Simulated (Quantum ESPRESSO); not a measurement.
# Rb2Te: band edges, effective masses and transport, part 2 of 5

Wanted: the gap, valleys, effective masses and constant-relaxation-time transport of Rb2Te.

Quantum ESPRESSO 7.5; DFT LDA, scalar-relativistic, plane waves, GBRV ultrasoft pseudopotentials.

So far, gap on the ground-state mesh (eV): step 2 (a first look on a coarse mesh) 1.65.

### 3. Relaxation

Band edges move by tens of meV for each per cent of volume, so cell and ions are relaxed before anything is read from the bands.

The input, relax.in:

```
 &control
    calculation='vc-relax',
    prefix='x',
    outdir='./tmp',
    pseudo_dir='./pseudo',
    tprnfor=.true.,
    tstress=.true.,
    forc_conv_thr=2.0d-05,
    etot_conv_thr=1.0d-07,
    nstep=40,
 /
 &system
    ibrav=0,
    nat=3,
    ntyp=2,
    ecutwfc=40.0,
    ecutrho=240.0,
    occupations='fixed',
    nbnd=14,
 /
 &electrons
    conv_thr=1.0d-11,
    mixing_beta=0.7,
    electron_maxstep=100,
 /
 &ions
 /
 &cell
    press_conv_thr=0.1,
 /
ATOMIC_SPECIES
 Rb     85.4678  Rb.upf
 Te    127.6000  Te.upf
CELL_PARAMETERS angstrom
     0.000000000    4.281104000    4.281104000
     4.281104000    0.000000000    4.281104000
     4.281104000    4.281104000    0.000000000
ATOMIC_POSITIONS crystal
 Rb     0.250000000   0.250000000   0.250000000
 Rb     0.750000000   0.750000000   0.750000000
 Te     0.000000000   0.000000000   0.000000000
K_POINTS automatic
 6 6 6 0 0 0
```

The run is started by

```console
$ OMP_NUM_THREADS=1 mpirun -n 4 pw.x -nk 4 -in relax.in > relax.out
```

Output:

```text
[banner, memory and clock lines left out]
Program PWSCF v.7.5

     Message from routine setup:
     using ibrav=0 with symmetry is DISCOURAGED, use correct ibrav instead

     G-vector sticks info

     bravais-lattice index     =            0
     lattice parameter (alat)  =      11.4411  a.u.
     unit-cell volume          =    1058.9951 (a.u.)^3
     number of atoms/cell      =            3
     number of atomic types    =            2
     number of electrons       =        24.00
     number of Kohn-Sham states=           14
     kinetic-energy cutoff     =      40.0000  Ry
     charge density cutoff     =     240.0000  Ry
     scf convergence threshold =      1.0E-11
     mixing beta               =       0.7000
     number of iterations used =            8  plain     mixing
     energy convergence thresh.=      1.0E-07
     force convergence thresh. =      2.0E-05
     press convergence thresh. =      1.0E-01
     Exchange-correlation= SLA  PZ   NOGX NOGC
                           (   1   1   0   0   0   0   0)
     nstep                     =           40

     celldm(1)=  11.441149  celldm(2)=   0.000000  celldm(3)=   0.000000
     celldm(4)=   0.000000  celldm(5)=   0.000000  celldm(6)=   0.000000

     crystal axes: (cart. coord. in units of alat)
               a(1) = (   0.000000   0.707107   0.707107 )
               a(2) = (   0.707107   0.000000   0.707107 )
               a(3) = (   0.707107   0.707107   0.000000 )

     reciprocal axes: (cart. coord. in units 2 pi/alat)
               b(1) = ( -0.707107  0.707107  0.707107 )
               b(2) = (  0.707107 -0.707107  0.707107 )
               b(3) = (  0.707107  0.707107 -0.707107 )

     PseudoPot. # 1 for Rb read from file:
     ./pseudo/Rb.upf
     Pseudo is Ultrasoft + core correction, Zval =  9.0
     Using radial grid of  881 points,  6 beta functions with:
                l(1) =   0
                l(2) =   0
                l(3) =   1
                l(4) =   1
                l(5) =   2
                l(6) =   2
     Q(r) pseudized with  8 coefficients,  rinner =    1.900   1.900   1.900
                                                       1.900   1.900

     PseudoPot. # 2 for Te read from file:
     ./pseudo/Te.upf
     Pseudo is Ultrasoft + core correction, Zval =  6.0
     Using radial grid of  891 points,  5 beta functions with:
                l(1) =   0
                l(2) =   0
                l(3) =   1
                l(4) =   1
                l(5) =   2
     Q(r) pseudized with  6 coefficients,  rinner =    1.800   1.800   1.800
                                                       1.800   1.800

     atomic species   valence    mass     pseudopotential
     Rb                9.00    85.46780     Rb( 1.00)
     Te                6.00   127.60000     Te( 1.00)

     48 Sym. Ops., with inversion, found

   Cartesian axes

     site n.     atom                  positions (alat units)
         1        Rb     tau(   1) = (   0.3535534   0.3535534   0.3535534  )
         2        Rb     tau(   2) = (   1.0606602   1.0606602   1.0606602  )
         3        Te     tau(   3) = (   0.0000000   0.0000000   0.0000000  )

     number of k points=    16
                       cart. coord. in units 2pi/alat
        k(    1) = (   0.0000000   0.0000000   0.0000000), wk =   0.0092593
        k(    2) = (   0.1178511   0.1178511  -0.1178511), wk =   0.0740741
        k(    3) = (   0.2357023   0.2357023  -0.2357023), wk =   0.0740741
        k(    4) = (  -0.3535534  -0.3535534   0.3535534), wk =   0.0370370
        k(    5) = (   0.2357023   0.0000000  -0.0000000), wk =   0.0555556
        k(    6) = (   0.3535534   0.1178511  -0.1178511), wk =   0.2222222
        k(    7) = (  -0.2357023  -0.4714045   0.4714045), wk =   0.2222222
        k(    8) = (  -0.1178511  -0.3535534   0.3535534), wk =   0.2222222
        k(    9) = (   0.0000000  -0.2357023   0.2357023), wk =   0.1111111
        k(   10) = (   0.4714045   0.0000000  -0.0000000), wk =   0.0555556
        k(   11) = (  -0.1178511  -0.5892557   0.5892557), wk =   0.2222222
        k(   12) = (  -0.0000000  -0.4714045   0.4714045), wk =   0.1111111
        k(   13) = (  -0.7071068   0.0000000   0.0000000), wk =   0.0277778
        k(   14) = (  -0.2357023  -0.4714045   0.7071068), wk =   0.2222222
        k(   15) = (  -0.1178511  -0.3535534   0.5892557), wk =   0.2222222
        k(   16) = (  -0.7071068   0.2357023   0.0000000), wk =   0.1111111

     Dense  grid:    66299 G-vectors     FFT dimensions: (  60,  60,  60)

     Smooth grid:    36085 G-vectors     FFT dimensions: (  48,  48,  48)

     Initial potential from superposition of free atoms

     starting charge      22.9911, renormalised to      24.0000

     negative rho (up, down):  1.325E-01 0.000E+00
     Starting wfcs are   24 randomized atomic wfcs

     per-process dynamical memory:    53.9 Mb

     Self-consistent Calculation

     iteration #  1     ecut=    40.00 Ry     beta= 0.70
     Davidson diagonalization with overlap
     ethr =  1.00E-02,  avg # of iterations =  2.2

     negative rho (up, down):  1.246E-01 0.000E+00

     total energy              =    -133.17129645 Ry
     estimated scf accuracy    <       0.32638346 Ry

     iteration #  2     ecut=    40.00 Ry     beta= 0.70
     Davidson diagonalization with overlap
     ethr =  1.36E-03,  avg # of iterations =  2.6

     negative rho (up, down):  1.269E-01 0.000E+00

     total energy              =    -133.26192930 Ry
     estimated scf accuracy    <       0.11151576 Ry

     iteration #  3     ecut=    40.00 Ry     beta= 0.70
     Davidson diagonalization with overlap
     ethr =  4.65E-04,  avg # of iterations =  2.1

     negative rho (up, down):  1.278E-01 0.000E+00

     total energy              =    -133.28635867 Ry
     estimated scf accuracy    <       0.00147388 Ry

     iteration #  4     ecut=    40.00 Ry     beta= 0.70
     Davidson diagonalization with overlap
     ethr =  6.14E-06,  avg # of iterations =  5.2

     negative rho (up, down):  1.276E-01 0.000E+00

     total energy              =    -133.28679860 Ry
     estimated scf accuracy    <       0.00021453 Ry

     iteration #  5     ecut=    40.00 Ry     beta= 0.70
     Davidson diagonalization with overlap
     ethr =  8.94E-07,  avg # of iterations =  2.9

     negative rho (up, down):  1.274E-01 0.000E+00

     total energy              =    -133.28685171 Ry
     estimated scf accuracy    <       0.00000364 Ry

     iteration #  6     ecut=    40.00 Ry     beta= 0.70
     Davidson diagonalization with overlap
     ethr =  1.52E-08,  avg # of iterations =  5.0

[...]
Using radial grid of  891 points,  5 beta functions with:
                l(1) =   0
                l(2) =   0
                l(3) =   1
                l(4) =   1
                l(5) =   2
     Q(r) pseudized with  6 coefficients,  rinner =    1.800   1.800   1.800
                                                       1.800   1.800

     atomic species   valence    mass     pseudopotential
     Rb                9.00    85.46780     Rb( 1.00)
     Te                6.00   127.60000     Te( 1.00)

     48 Sym. Ops., with inversion, found

   Cartesian axes

     site n.     atom                  positions (alat units)
         1        Rb     tau(   1) = (   0.3411169   0.3411169   0.3411169  )
         2        Rb     tau(   2) = (   1.0233506   1.0233506   1.0233506  )
         3        Te     tau(   3) = (   0.0000000  -0.0000000  -0.0000000  )

     number of k points=    16
                       cart. coord. in units 2pi/alat
[...]
k(    9) = (  -0.0000000  -0.2442956   0.2442956), wk =   0.1111111
        k(   10) = (   0.4885911  -0.0000000   0.0000000), wk =   0.0555556
        k(   11) = (  -0.1221478  -0.6107389   0.6107389), wk =   0.2222222
        k(   12) = (  -0.0000000  -0.4885911   0.4885911), wk =   0.1111111
        k(   13) = (  -0.7328867   0.0000000  -0.0000000), wk =   0.0277778
        k(   14) = (  -0.2442956  -0.4885911   0.7328867), wk =   0.2222222
        k(   15) = (  -0.1221478  -0.3664433   0.6107389), wk =   0.2222222
        k(   16) = (  -0.7328867   0.2442956   0.0000000), wk =   0.1111111

     Dense  grid:    59679 G-vectors     FFT dimensions: (  60,  60,  60)

     Smooth grid:    32647 G-vectors     FFT dimensions: (  45,  45,  45)

     Initial potential from superposition of free atoms

     starting charge      22.9911, renormalised to      24.0000

[...]
Starting wfcs are   24 randomized atomic wfcs

     per-process dynamical memory:    68.5 Mb

     Self-consistent Calculation

[...]
total energy              =    -133.29194284 Ry
[...]
iteration #  6     ecut=    40.00 Ry     beta= 0.70
     Davidson diagonalization with overlap
     ethr =  5.29E-09,  avg # of iterations =  5.0

[...]
total energy              =    -133.29194443 Ry
     estimated scf accuracy    <       0.00000011 Ry

     iteration #  7     ecut=    40.00 Ry     beta= 0.70
     Davidson diagonalization with overlap
     ethr =  4.79E-10,  avg # of iterations =  3.1

[...]
total energy              =    -133.29194447 Ry
     estimated scf accuracy    <       0.00000002 Ry

     iteration #  8     ecut=    40.00 Ry     beta= 0.70
     Davidson diagonalization with overlap
     ethr =  7.25E-11,  avg # of iterations =  2.2

     negative rho (up, down):  1.261E-01 0.000E+00

     total energy              =    -133.29194448 Ry
     estimated scf accuracy    <          1.0E-10 Ry

     iteration #  9     ecut=    40.00 Ry     beta= 0.70
     Davidson diagonalization with overlap
     ethr =  4.36E-13,  avg # of iterations =  5.8

     negative rho (up, down):  1.261E-01 0.000E+00

     total energy              =    -133.29194448 Ry
     estimated scf accuracy    <          3.4E-10 Ry

     iteration # 10     ecut=    40.00 Ry     beta= 0.70
     Davidson diagonalization with overlap
     ethr =  4.36E-13,  avg # of iterations =  3.0

     negative rho (up, down):  1.261E-01 0.000E+00

     total energy              =    -133.29194448 Ry
     estimated scf accuracy    <          1.1E-12 Ry

     iteration # 11     ecut=    40.00 Ry     beta= 0.70
     Davidson diagonalization with overlap
     ethr =  1.00E-13,  avg # of iterations =  1.1

     negative rho (up, down):  1.261E-01 0.000E+00

     total energy              =    -133.29194448 Ry
     estimated scf accuracy    <          9.5E-13 Ry

     iteration # 12     ecut=    40.00 Ry     beta= 0.70
     Davidson diagonalization with overlap
     ethr =  1.00E-13,  avg # of iterations =  1.0

     negative rho (up, down):  1.261E-01 0.000E+00

     total energy              =    -133.29194448 Ry
     estimated scf accuracy    <          1.6E-13 Ry

     iteration # 13     ecut=    40.00 Ry     beta= 0.70
     Davidson diagonalization with overlap
     ethr =  1.00E-13,  avg # of iterations =  1.0

     negative rho (up, down):  1.261E-01 0.000E+00

     End of self-consistent calculation

          k = 0.0000 0.0000 0.0000 (  4015 PWs)   bands (ev):

[...]
k = 0.1221 0.1221-0.1221 (  4047 PWs)   bands (ev):

[...]
k = 0.2443 0.2443-0.2443 (  4068 PWs)   bands (ev):

[...]
k =-0.3664-0.3664 0.3664 (  4092 PWs)   bands (ev):

[...]
k = 0.2443-0.0000 0.0000 (  4056 PWs)   bands (ev):

[...]
k = 0.3664 0.1221-0.1221 (  4051 PWs)   bands (ev):

[...]
k =-0.2443-0.4886 0.4886 (  4050 PWs)   bands (ev):

[...]
k =-0.1221-0.3664 0.3664 (  4063 PWs)   bands (ev):

[...]
k =-0.0000-0.2443 0.2443 (  4059 PWs)   bands (ev):

   -23.5834 -23.5440  -7.8976  -7.7806  -7.7634  -7.7588  -7.6677  -7.5639
[...]
k = 0.4886-0.0000 0.0000 (  4056 PWs)   bands (ev):

   -23.5781 -23.5486  -8.0254  -7.8889  -7.8889  -7.5928  -7.5527  -7.5527
[...]
k =-0.1221-0.6107 0.6107 (  4072 PWs)   bands (ev):

   -23.5717 -23.5547  -8.1040  -7.8886  -7.8812  -7.5726  -7.5653  -7.5359
[...]
k =-0.0000-0.4886 0.4886 (  4087 PWs)   bands (ev):

   -23.5632 -23.5632  -8.0885  -7.8646  -7.8284  -7.6355  -7.6173  -7.5255
    -5.7350   2.0830   2.2575   2.5769   5.7574   6.9348

          k =-0.7329 0.0000-0.0000 (  4088 PWs)   bands (ev):

   -23.5729 -23.5533  -8.1452  -7.9066  -7.9066  -7.5420  -7.5420  -7.5081
    -5.7259   1.7002   2.6417   2.6417   5.4342   6.5069

          k =-0.2443-0.4886 0.7329 (  4072 PWs)   bands (ev):

   -23.5732 -23.5535  -8.0338  -7.8885  -7.8042  -7.6563  -7.6037  -7.5436
    -5.7736   1.9415   2.4046   2.5534   5.8807   7.0770

          k =-0.1221-0.3664 0.6107 (  4066 PWs)   bands (ev):

   -23.5632 -23.5632  -8.0845  -7.9056  -7.7347  -7.7306  -7.5550  -7.5494
    -5.7350   2.0979   2.2274   2.5934   5.7619   7.0926

          k =-0.7329 0.2443 0.0000 (  4086 PWs)   bands (ev):

   -23.5681 -23.5582  -8.1284  -7.9266  -7.8195  -7.6374  -7.5337  -7.5164
    -5.7218   1.9193   2.3850   2.6344   5.5531   6.8355

     highest occupied, lowest unoccupied level (ev):     2.6417    4.4497

!    total energy              =    -133.29194448 Ry
     estimated scf accuracy    <          6.2E-14 Ry

     The total energy is the sum of the following terms:
     one-electron contribution =     -36.93758556 Ry
     hartree contribution      =      24.78210002 Ry
     xc contribution           =     -40.58098514 Ry
     ewald contribution        =     -80.55547379 Ry

     convergence has been achieved in  13 iterations

     negative rho (up, down):  1.261E-01 0.000E+00

     Forces acting on atoms (cartesian axes, Ry/au):

     atom    1 type  1   force =     0.00000000   -0.00000000    0.00000000
     atom    2 type  1   force =    -0.00000000    0.00000000   -0.00000000
     atom    3 type  2   force =     0.00000000   -0.00000000   -0.00000000

     Total force =     0.000000     Total SCF correction =     0.000000

     Computing stress (Cartesian axis) and pressure

     negative rho (up, down):  1.261E-01 0.000E+00
          total   stress  (Ry/bohr**3)                   (kbar)     P=       -0.00
  -0.00000003  -0.00000000  -0.00000000           -0.00       -0.00       -0.00
  -0.00000000  -0.00000003  -0.00000000           -0.00       -0.00       -0.00
  -0.00000000  -0.00000000  -0.00000003           -0.00       -0.00       -0.00

     XML data file, charge density, pseudopotentials, collected wavefunctions
```

Wall time 57 s (4 MPI ranks of Arm Neoverse V2, shared host); peak memory 0.16 GiB.

Step by step:

| step | energy less that of the first step (eV) | largest force (eV/Å) | volume (Å³) |
| --- | --- | --- | --- |
| 1 | 0.0000 | 0.0000 | 156.93 |
| 2 | -0.0079 | 0.0000 | 155.91 |
| 3 | -0.0188 | 0.0000 | 154.39 |
| 4 | -0.0335 | 0.0000 | 152.13 |
| 5 | -0.0511 | 0.0000 | 148.79 |
| 6 | -0.0668 | 0.0000 | 143.86 |
| 7 | -0.0693 | 0.0000 | 140.65 |
| 8 | -0.0693 | 0.0000 | 140.95 |
| 9 | -0.0693 | 0.0000 | 140.94 |
| 10 | -0.0692 | 0.0000 | 140.94 |

| conventional cell, symmetrised | before | after | change |
| --- | --- | --- | --- |
| a (Å) | 8.562 | 8.261 | -3.5 % |
| b (Å) | 8.562 | 8.261 | -3.5 % |
| c (Å) | 8.562 | 8.261 | -3.5 % |
| volume (Å³/atom) | 52.31 | 46.98 | -10.2 % |

Final coordinates:

```xyz
3
Lattice="0.0000 4.1305 4.1305 4.1305 0.0000 4.1305 4.1305 4.1305 0.0000" Properties=species:S:1:pos:R:3 pbc="T T T"
Rb    2.0653    2.0653    2.0653
Rb    6.1958    6.1958    6.1958
Te    0.0000    0.0000    0.0000
```

Numbers from this step:

| Quantity | Value |
| --- | --- |
| free energy | -1813.5293 eV |
| energy per atom | -604.5098 eV |
| volume per atom | 46.98 Å³ |
| pressure | 0 GPa |
| gap on the ground-state mesh | 1.808 eV |

The cell shrank by 10.2 % in volume.

(Continued in part 3 of 5.)

[Launcher and loader lines and one remark on files are left out of these logs.]

[Logs are printed without paths, hosts, clocks, repeated set-up lines and the standing remarks that a program may print on its own settings, such as how far it seeks lower states.]

[Hosts, paths, dates, database ids (printed as entryN), source tags and the programs' standing remarks are cut or masked in the printed files.]
